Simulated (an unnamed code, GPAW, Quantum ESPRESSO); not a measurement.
# Bands by layer and vacuum level of bilayer T-TaS2

Aim: the bands that angle-resolved photoemission would see on bilayer T-TaS2, and the vacuum level. The plain 1×1 cell leaves out the charge-density wave that the real sheet forms. Spin–orbit coupling is left out of the bands unless a step names it.

Calculated with the unnamed code, Quantum ESPRESSO 7.5 and GPAW 26.7.0; DFT, PBEsol, plane-wave PAW, default files, scalar-relativistic, in the first sound run; inputs show where later runs differ.

The database entry behind the starting cell has ideal inner coordinates that were not refined, so it need not match the best structure at ambient conditions.

## Step 1: The starting structure

Symmetry: R-3m, No. 166, trigonal system. Conventional cell: a = 3.320 Å, b = 3.320 Å, c = 18.290 Å, α = 90.00°, β = 90.00°, γ = 120.00°. Nearest to Ta lie 6 S at 2.45 Å. Nearest to S lie 3 Ta at 2.45 Å. Farther neighbours and most contacts between anions are not listed.

Structure file:

```cif
data_structure
_symmetry_space_group_name_H-M 'P 1'
_symmetry_Int_Tables_number 1
_cell_length_a 6.3909
_cell_length_b 6.3909
_cell_length_c 6.3909
_cell_angle_alpha 30.110
_cell_angle_beta 30.110
_cell_angle_gamma 30.110
_cell_volume 58.20
loop_
_atom_site_label
_atom_site_type_symbol
_atom_site_fract_x
_atom_site_fract_y
_atom_site_fract_z
_atom_site_occupancy
Ta1 Ta 0.00000 0.00000 0.00000 1
S2 S 0.75000 0.75000 0.75000 1
S3 S 0.25000 0.25000 0.25000 1
```

## Step 2: The crystal that the slab is cut from

The crystal itself, as given and without relaxation, is the reference for what the surface changes.

The input, input.yaml:

```yaml
crystal:
  lattice:
    - [1.66, 0.9584014469, 6.0966666667]
    - [-1.66, 0.9584014469, 6.0966666667]
    - [0.0, -1.9168028937, 6.0966666667]
  atoms:
    - { symbol: Ta, position: [0.0, 0.0, 0.0] }
    - { symbol: S, position: [0.75, 0.75, 0.75] }
    - { symbol: S, position: [0.25, 0.25, 0.25] }
kpoints:
  mp_grid: { grid: [8, 8, 8] }
scf:
  occupations: { method: fermi_dirac, width: 0.02 }
  n_extra_bands: 4
hamiltonian:
  xc: pbesol
  pseudopotentials: { kind: paw }
output:
  forces: true
  stress: true
```

Command:

```console
$ dft run input.yaml --threads 8 --pin off --max-ram 14336MiB --backend cpu --events-out ev --progress --plain --runs-dir out
```

Numbers of over 12 decimals in the logs are rounded to 6 here.

The log of the run:

```text
basis.fft_grid_basis auto: the FFT boxes are laid along the combinations [[1, 0, -1], [0, 1, -1], [0, 0, 1]] of the cell's own vectors, 3.320, 3.320 and 6.391 Å long. The dense box has 24×24×45 points. Along the cell's own vectors, as sized, it would have 45×45×45, 3.52 times as many. Of the 12 symmetry operations that the crystal satisfies within crystal.symmetry.tolerance (time reversal apart; of a slab, those that [...]
scf.n_extra_bands = 4 over 13 filled bands (N_el = 25.0): the run solves 17 bands
Engine: dft, x86_64-unknown-linux-gnu
Pseudopotentials: kind: paw
Pseudopotential: Ta, paw, valence charge 13, recommended cutoff 420 eV (normal), Ta.paw
Pseudopotential: S, paw, valence charge 6, recommended cutoff 420 eV (normal), S.paw
Functional definition: PBEsol
  exchange = pbesol_x
  correlation = pbesol_c
Crystal: 3 atoms, lattice volume = 58.197 Å³
Basis set: ecut = 420 eV, 1161 PW (Γ), FFT grids on a1−a3, a2−a3, a3, exchange–correlation on 48×48×90 points (8 copies of the dense FFT grid, shifted against one another)
Bands: 17, of which v1, the nominal top of the filled ones, is band 13 counted from 1 (12 counted from 0)
Symmetry: 12 space group operations
Space group: R-3m (ITA 166), of the structure as read, at distance tolerance 3.9e-5 Å
k-points: 65 of 512
Non-local potential: Ta, projectors of the file, l = 0: 3, l = 1: 2, l = 2: 2, l = 3: 1
Non-local potential: S, projectors of the file, l = 0: 2, l = 1: 2, l = 2: 2
PAW form: soft (Blöchl's): semilocal exchange-correlation on the pseudo side does not see the compensation charge
PAW frozen core: Ta, regenerated for the run's functional, and the local potential with it (the file was generated under x = pbe(κ = 0.804, μ = 0.219515), c = pbe(β = 0.066725))
PAW frozen core: S, regenerated for the run's functional, and the local potential with it (the file was generated under x = pbe(κ = 0.804, μ = 0.219515), c = pbe(β = 0.066725))
PAW one-centre angular grid: Ta, 590 points (default); XC on 64 Gauss nodes
PAW one-centre angular grid: S, 110 points (default); XC on 64 Gauss nodes
Initial density: superposition of atomic densities (neutral atoms: chi_scale 0, normalization atom), corrected by the library's trained network
Initial wavefunctions: pseudopotential atomic-orbital guess
Functional: x = pbesol(κ = 0.804, μ = 0.123457), c = pbesol(β = 0.046)
SCF iter   1: F=—  HF=-11579.545175 eV  |F-HF|=—  |Δ(HF+E_count)|=         —  Δρ=5.44e-3  dr2=2.91e-2  ethr=1.77e-3  ⟨swp⟩=6.0  Hψ=6525  notcnv=0
preconditioner: auto → LDOS  [metal: Δε(μ)=0.032 eV  Ē_g=8.812 eV  σ=0.020 eV  W_gap=0.36  n_scr=16 (ndim 8)  ℏωp=20.1 eV  f_vac=0.019  D(μ)=2.34/eV (n_scr^D=22)  β→1.0]
SCF iter   2: F=—  HF=-11579.539477 eV  |F-HF|=—  |Δ(HF+E_count)|=   5.70e-3  Δρ=2.13e-3  dr2=2.90e-3  ethr=1.16e-4  ⟨swp⟩=2.1  Hψ=2266  notcnv=0  defer=10
SCF iter   3: F=—  HF=-11579.539084 eV  |F-HF|=—  |Δ(HF+E_count)|=   3.92e-4  Δρ=9.17e-4  dr2=6.41e-4  ethr=1.16e-5  ⟨swp⟩=2.0  Hψ=1932  notcnv=0  defer=10
SCF iter   4: F=—  HF=-11579.538900 eV  |F-HF|=—  |Δ(HF+E_count)|=   1.84e-4  Δρ=3.07e-4  dr2=1.06e-4  ethr=2.56e-6  ⟨swp⟩=2.0  Hψ=1571  notcnv=0  defer=10
SCF iter   5: F=—  HF=-11579.538881 eV  |F-HF|=—  |Δ(HF+E_count)|=   1.95e-5  Δρ=6.13e-5  dr2=2.90e-6  ethr=4.25e-7  ⟨swp⟩=2.3  Hψ=1639  notcnv=0  defer=10
SCF iter   6: F=—  HF=-11579.538862 eV  |F-HF|=—  |Δ(HF+E_count)|=   1.89e-5  Δρ=9.27e-6  dr2=1.04e-7  ethr=1.16e-8  ⟨swp⟩=2.5  Hψ=1634  notcnv=0  defer=10
SCF iter   7: F=-11579.538862 eV  HF=-11579.538862 eV  |F-HF|=7.28e-11  |Δ(HF+E_count)|=   7.85e-9  Δρ=1.32e-6  dr2=7.03e-10  ethr=4.00e-10  ⟨swp⟩=4.3  Hψ=3580  notcnv=0
SCF 1 converged in 7 iterations: F = -11579.538862 eV  dr2 = 7.03e-10
  greatest PAW one-centre occupation: 1.000 electrons in one spin orbital (limit 2), on the Ta atom at site 0 (counted from 0), in its partial waves of l = 0
SCF converged after 7 iterations
Free energy (F): -11579.538862 eV
Harris-Foulkes:  -11579.538862 eV  (|F-HF|=7.28e-11)
Internal energy: -11579.535980 eV  (E = F + TS)
E sigma→0 (E₀):  -11579.537421 eV
Entropy (-TS):   -0.002882 eV (-0.961 meV/atom)
Fermi energy:    10.147803 eV
--- Per-component energies (eV) ---
  E_band       = -195.322005
  E_kinetic    = 581.151224
  E_local      = -1481.812656  (includes V_loc(G=0)·N_el)
  E_nonlocal   = 74.365446
  E_hartree    = 568.034878
  E_xc         = -410.133032
  E_vxc        = -379.702480  (∫ρ·V_xc dr)
  E_paw        = -9441.000510  (= ΣΔE_a)
  E_vpaw       = -125.393507  (= ΣTr[D̂ρ^β])
  E_aug_tail   = 0.000141  (compensation charges beyond the density's cutoff)
  E_ewald      = -1470.479015
  E_core_change = 0.337545  (= ΣΔE_core)
  E_smearing   = -0.002882  (= −TS)
  E_closure    = -0.000000  (closes the sum)
  Σ components = -11579.538862   (vs F -11579.538862, Δ=0.00e0)
--- Forces (eV/Å), atoms counted from 1 ---
  atom   1  Ta    -0.00000000    -0.00000000    -0.00000000
  atom   2  S      0.00000000     0.00000000     0.25478507
  atom   3  S     -0.00000000    -0.00000000    -0.25478507
  max |Σ_I F_I| component: 1.11e-16 eV/Å
--- Stress (GPa, compression-positive) ---
        1.066152       0.000000       0.000000
        0.000000       1.066152       0.000000
        0.000000       0.000000       2.071229
  P = ⅓ Tr σ = 1.4012 GPa (14.012 kbar)
```

Run time: 0.7 s. Hardware: 8 threads of AMD EPYC 7B13 (Zen 3), shared host; peak memory 0.45 GiB.

The column dr2 measures how far the density is from self-consistency, as an energy; F and HF (Harris–Foulkes) agree once it is small.

This run has no spin polarisation although its electron count is odd.

Numbers from this step:

```
free energy             : -11579.5389 eV
energy at zero smearing : -11579.5374 eV
smearing term TS        : 0.002882 eV
Fermi energy            : 10.15 eV
symmetry operations     : 12
pressure                : 1.401 GPa
```

The largest force, 0.25 eV/Å, shows that the atoms would still move at this level, mesh and basis.

## Step 3: Relaxation

System of this step: TaS2. The cell holds 6 atoms: 4 S and 2 Ta. Cell: a = 3.320 Å, b = 3.320 Å, c = 24.145 Å, α = 90.0°, β = 90.0°, γ = 120.0°. It derives from TaS2. How the cell was made: sheets cut from a layered crystal; 2 sheets. Regions: L1, 1 atom (1 S); L2, 1 atom (1 Ta); L3, 1 atom (1 S); rest, 3 atoms (2 S and 1 Ta). Vacuum lies along c.

The cut or typed positions aren't at rest, and spectra shift with geometry, so the relaxation comes first. A dispersion term is on, which sets the spacing of the sheets.

The input, input.yaml:

```yaml
crystal:
  lattice:
    - [3.32, 0.0, 0.0]
    - [-1.66, 2.875204341, 0.0]
    - [0.0, 0.0, 24.1450000001]
  atoms:
    - { symbol: S, position: [0.0, 0.0, 0.689376683] }
    - { symbol: Ta, position: [0.333333333, 0.666666667, 0.626251122] }
    - { symbol: S, position: [0.666666667, 0.333333333, 0.563125561] }
    - { symbol: S, position: [0.333333333, 0.666666667, 0.436874439] }
    - { symbol: Ta, position: [0.666666667, 0.333333333, 0.373748878] }
    - { symbol: S, position: [0.0, 0.0, 0.310623317] }
kpoints:
  mp_grid: { grid: [6, 6, 1] }
scf:
  occupations: { method: fermi_dirac, width: 0.02 }
  n_extra_bands: 8
hamiltonian:
  xc: pbesol
  pseudopotentials: { kind: paw }
  dispersion: d3bj
output:
  forces: true
  write_potential: true
  volumetric_format: []
relax:
  f_tol: 0.03
  max_steps: 45
```

The log of the run:

```text
[...]
Crystal: 6 atoms, lattice volume = 230.480 Å³
Basis set: ecut = 420 eV, 4557 PW (Γ), exchange–correlation on 48×48×324 points (8 copies of the dense FFT grid, shifted against one another)
Bands: 33, of which v1, the nominal top of the filled ones, is band 25 counted from 1 (24 counted from 0)
Symmetry: 12 space group operations
[...]
k-points: 7 of 36
[...]
SCF iter   1: F=—  HF=-23160.788458 eV  |F-HF|=—  |Δ(HF+E_count)|=         —  Δρ=5.11e-3  dr2=1.27e-1  ethr=1.77e-3  ⟨swp⟩=9.0  Hψ=1257  notcnv=0  defer=1
[...]
SCF iter   6: F=-23160.766511 eV  HF=-23160.766513 eV  |F-HF|=2.25e-6  |Δ(HF+E_count)|=   8.56e-6  Δρ=3.47e-5  dr2=5.79e-6  ethr=4.50e-8  ⟨swp⟩=13.7  Hψ=2351  notcnv=0
SCF 1 converged in 6 iterations: F = -23160.766511 eV  dr2 = 5.79e-6
[...]
relax step   1: F+E_penalty+E_count = -23160.76651116 eV  Δ(F+E_penalty+E_count) = +0.000e0 eV  max|allowed force component| = 1.901e-1 eV/Å  Δτ_max = 0.0000 Å  (6 SCF iters, dr2 threshold 2.25e-5 eV, accepted)
[...]
iter 1 solved again at ethr=7.48e-4 eV; its pass at ethr=3.10e-3 eV (dr2=3.74e-1 eV) is discarded
[...]
SCF iter   9: F=-23160.809770 eV  HF=-23160.809770 eV  |F-HF|=6.84e-7  |Δ(HF+E_count)|=   2.20e-7  Δρ=2.05e-5  dr2=1.55e-6  ethr=4.52e-9  ⟨swp⟩=10.9  Hψ=2018  notcnv=0
SCF 2 converged in 9 iterations: F = -23160.809770 eV  dr2 = 1.55e-6
relax step   2: F+E_penalty+E_count = -23160.80976979 eV  Δ(F+E_penalty+E_count) = -4.326e-2 eV  max|allowed force component| = 1.752e-1 eV/Å  Δτ_max = 0.1960 Å  (9 SCF iters, dr2 threshold 2.26e-6 eV, accepted)
SCF iter   1: F=—  HF=-23160.812759 eV  |F-HF|=—  |Δ(HF+E_count)|=         —  Δρ=5.32e-4  dr2=1.45e-3  ethr=1.35e-5  ⟨swp⟩=3.7  Hψ=626  notcnv=0  defer=14
[...]
SCF iter   5: F=-23160.812492 eV  HF=-23160.812492 eV  |F-HF|=1.29e-7  |Δ(HF+E_count)|=   4.27e-6  Δρ=1.46e-5  dr2=8.12e-7  ethr=3.84e-9  ⟨swp⟩=11.0  Hψ=2133  notcnv=0
SCF 3 converged in 5 iterations: F = -23160.812492 eV  dr2 = 8.12e-7
relax step   3: F+E_penalty+E_count = -23160.81249235 eV  Δ(F+E_penalty+E_count) = -2.723e-3 eV  max|allowed force component| = 3.315e-2 eV/Å  Δτ_max = 0.0116 Å  (5 SCF iters, dr2 threshold 1.92e-6 eV, accepted)
SCF iter   1: F=—  HF=-23160.812610 eV  |F-HF|=—  |Δ(HF+E_count)|=         —  Δρ=1.80e-4  dr2=8.68e-5  ethr=3.11e-6  ⟨swp⟩=2.0  Hψ=482  notcnv=0  defer=14
[...]
SCF iter   6: F=-23160.812577 eV  HF=-23160.812577 eV  |F-HF|=1.66e-8  |Δ(HF+E_count)|=   5.45e-8  Δρ=1.85e-6  dr2=4.08e-8  ethr=2.00e-10  ⟨swp⟩=11.3  Hψ=1721  notcnv=0
SCF 4 converged in 6 iterations: F = -23160.812577 eV  dr2 = 4.08e-8
relax step   4: F+E_penalty+E_count = -23160.81257694 eV  Δ(F+E_penalty+E_count) = -8.459e-5 eV  max|allowed force component| = 6.204e-3 eV/Å  Δτ_max = 0.0033 Å  (6 SCF iters, accepted)
NSCF: frozen V_eff on 7 k-points
the band table was solved once a step of the walk had ended and its energy, with any forces and stress, was formed, with the checks that follow a solve (1341 applications of the Hamiltonian). They found nothing against the state; the energy, forces and stress were not computed again (output.eigenvalues in the input reference)
WARN: The input density's exchange-correlation potential varies sharply where the density is thin. Do not read a vacuum level from v_tot or v_xc, or from such a field of the output density. On a cell that repeats whose density bears no net charge and no dipole along the vacuum's axis use v_es (v_loc + v_h of the components); under efield.dipole_correction with no amplitude use v_es + v_field, which holds any external [...]
SCF converged after 6 iterations
Free energy (F): -23160.812577 eV
[...]
Internal energy: -23160.799798 eV  (E = F + TS)
E sigma→0 (E₀):  -23160.806187 eV
Entropy (-TS):   -0.012779 eV (-2.130 meV/atom)
Fermi energy:    2.637998 eV
[...]
--- Forces (eV/Å), atoms counted from 1 ---
  atom   1  S      0.00000000    -0.00000000     0.00376265
  atom   2  Ta    -0.00000000    -0.00000000    -0.00620413
  atom   3  S      0.00000000    -0.00000000     0.00264772
  atom   4  S      0.00000000     0.00000000    -0.00264772
  atom   5  Ta    -0.00000000     0.00000000     0.00620413
  atom   6  S     -0.00000000     0.00000000    -0.00376265
  max |Σ_I F_I| component: 5.78e-18 eV/Å
--- Band table (eV; the first three rows and the last of 7) ---
  k-point 0: bands = [... 21 lower, 1.9334, 2.0695, 2.0695, 2.7620, 2.7620, 2.7873, 2.7873, 2.8667, ... 4 higher]
  k-point 1: bands = [... 21 lower, 0.9333, 1.0072, 1.0674, 2.4201, 2.6237, 3.7071, 3.8197, 3.9326, ... 4 higher]
  k-point 2: bands = [... 21 lower, 0.1678, 0.5615, 0.7453, 1.5455, 1.9224, 4.6626, 4.7126, 4.8149, ... 4 higher]
  k-point 6: bands = [... 21 lower, -0.9638, -0.4470, -0.4470, 3.9907, 4.1051, 4.1051, 4.3326, 4.3326, ... 4 higher]
--- Relaxed structure (4 steps of the walk, 4 accepted, 0 SCFs on fresh bases) ---
  F+E_penalty+E_count = -23160.81257694 eV   max|allowed force component| = 6.204e-3 eV/Å
  atoms:
    - { symbol: S, position: [0, 0, 0.681926] }
    - { symbol: Ta, position: [0.333333, 0.666667, 0.618308] }
    - { symbol: S, position: [0.666667, 0.333333, 0.555156] }
    - { symbol: S, position: [0.333333, 0.666667, 0.444844] }
    - { symbol: Ta, position: [0.666667, 0.333333, 0.381692] }
    - { symbol: S, position: [0, 0, 0.318074] }
```

Wall time 2.6 s (8 threads); peak memory 0.68 GiB; 15 s of CPU time.

Relaxation path:

```
step  energy less that of the first step (eV)  largest force component (eV/Å)
   1                                   0.0000                          0.1901
   2                                  -0.0433                          0.1752
   3                                  -0.0460                          0.0332
   4                                  -0.0461                          0.0062
```

The run keeps the 12 symmetry operations that it works with, so distortions that break them were not tested.

The atoms that moved most (Å):

```
atom     dx     dy      dz  length
  S3  0.000  0.000  -0.192   0.192
  S4  0.000  0.000   0.192   0.192
 Ta2  0.000  0.000  -0.192   0.192
 Ta5  0.000  0.000   0.192   0.192
  S6  0.000  0.000   0.180   0.180
  S1  0.000  0.000  -0.180   0.180
```

Final coordinates:

```xyz
6
Lattice="3.3200 0.0000 0.0000 -1.6600 2.8752 0.0000 0.0000 0.0000 24.1450" Properties=species:S:1:pos:R:3
S     0.0000    0.0000   16.4651
Ta    0.0000    1.9168   14.9290
S     1.6600    0.9584   13.4042
S     0.0000    1.9168   10.7408
Ta    1.6600    0.9584    9.2160
S     0.0000    0.0000    7.6799
```

Numbers from this step:

```yaml
free_energy: -23160.8126 eV
energy_at_zero_smearing: -23160.8062 eV
smearing_term_ts: 0.01278 eV
fermi_energy: 2.638 eV
work_function_upper_face: 5.119 eV
work_function_lower_face: 5.119 eV
```

The relaxation ends 7.7 meV an atom lower, with a largest force component of 0.0062 eV/Å.

(Continued in part 2 of 9.)

[Logs are printed without paths, hosts, clocks, repeated set-up lines and the standing remarks that a program may print on its own settings, such as how far it seeks lower states.]

[Hosts, paths, dates, database ids (printed as entryN), source tags and the programs' standing remarks are cut or masked in the printed files.]

[Maps of the electrostatic potential energy from the unnamed code leave out the sawtooth potential of an applied field or a dipole correction, so their vacuum need not be flat; work functions include it.]
